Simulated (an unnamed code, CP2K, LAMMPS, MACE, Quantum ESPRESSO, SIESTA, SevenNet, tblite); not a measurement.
**Other levels on Li+ PF6- in diethyl carbonate and 1,3-dioxolane at 300 K (100 atoms)**

Density of this cell: 1.34 g/cm³. The cell holds 100 atoms: 21 C, 13 O, 42 H, 3 P, 18 F and 3 Li. Its edges and angles: a = 10.579 Å, b = 10.579 Å, c = 10.579 Å, α = 90.0°, β = 90.0°, γ = 90.0°. 3 diethyl carbonate, 2 1,3-dioxolane, 3 Li+, 3 PF6- placed at random, at 1.34 g/cm³; overlaps pushed apart, then 10 ps at 550 K with stiff harmonic cages for PF6 and BF4 with UFF radii; Joung-Cheatham ions (J. Phys. Chem. B 112, 9020 (2008)); MMFF94 bonds, angles, torsions, charges and radii (Halgren, J. Comput. Chem. 17, 490 (1996)) in harmonic and 12-6 forms; charges of ions scaled by 0.8. Snapshot after 30 ps at 300 K and fixed volume.

Geometry: as built.

The reference, a calculation:

```
method                                           : Kohn-Sham DFT, PBE, PAW, plane waves (unnamed code); cutoff 420 eV, Γ point, fermi-dirac smearing of 0.05 eV; PAW set soft_2
r.m.s. force component                           : 0.9538 eV/Å
longest force                                    : 3.206 eV/Å
pressure                                         : 2.823 GPa
gap (highest filled to lowest empty level) : 4.973 eV
SCF cycles                                       : 10
time                                             : 13 s on 4 threads of Arm Neoverse V2, shared host
CPU time                                         : 46 s
```

Runs, in no order:
A. SIESTA PBE, SZP, shift 0.01 Ry, mesh 500 Ry: Kohn-Sham DFT, PBE, PseudoDojo 0.4.1 norm-conserving pseudopotentials (converted to PSML), numerical atomic orbitals (SZP), diagonalisation
B. QE PBE, sssp-1.3.0-efficiency, 60/480 Ry, paro: Kohn-Sham DFT, PBE, SSSP efficiency 1.3.0 pseudopotentials, plane waves
C. CP2K PBE, DZVP-MOLOPT-SR, 800/50 Ry, OT DIIS: Kohn-Sham DFT, PBE, GTH-PBE pseudopotentials, Gaussian and plane waves, DZVP-MOLOPT-SR-GTH, orbital transformation
D. MACE MP-0b3 medium potential: machine-learned interatomic potential MACE MP-0b3 medium, trained on PBE(+U) plane-wave data
E. SIESTA PBE, DZP, shift 0.005 Ry, mesh 500 Ry: Kohn-Sham DFT, PBE, PseudoDojo 0.4.1 norm-conserving pseudopotentials (converted to PSML), numerical atomic orbitals (DZP), diagonalisation

**Question.** Rank the runs by how far their forces lie from the reference's, least first.

B, C, D, E, A.

| run | Δ force, r.m.s. (meV/Å) | share of r.m.s. force (%) |
| --- | --- | --- |
| B. QE PBE, sssp-1.3.0-efficiency, 60/480 Ry, paro | 73.0 | 7.66 |
| C. CP2K PBE, DZVP-MOLOPT-SR, 800/50 Ry, OT DIIS | 132 | 13.8 |
| D. MACE MP-0b3 medium potential | 191 | 20.0 |
| E. SIESTA PBE, DZP, shift 0.005 Ry, mesh 500 Ry | 692 | 72.6 |
| A. SIESTA PBE, SZP, shift 0.01 Ry, mesh 500 Ry | 1292 | 135 |

Machine-learned potentials mimic data converged in k, so the reference's own k-point error enters their differences. The network of contacts between molecules at the start is that of the classical potential that made the cell, and needn't be the one that DFT or experiment would give. The electronic-structure runs sample only Γ, in a cell whose shortest periodic width is 11 Å.

[Logs are printed without paths, hosts, clocks, repeated set-up lines and the standing remarks that a program may print on its own settings, such as how far it seeks lower states.]

[Hosts, paths, dates, database ids (printed as entryN), source tags and the programs' standing remarks are cut or masked in the printed files.]

[The MMFF94 radii named for the starting cell were scaled by 0.96; in molecules described by MMFF94, hydrogen bound to N, O or S took a small fixed 12-6 site in their place.]

[This study's Quantum ESPRESSO runs used version 7.5.]
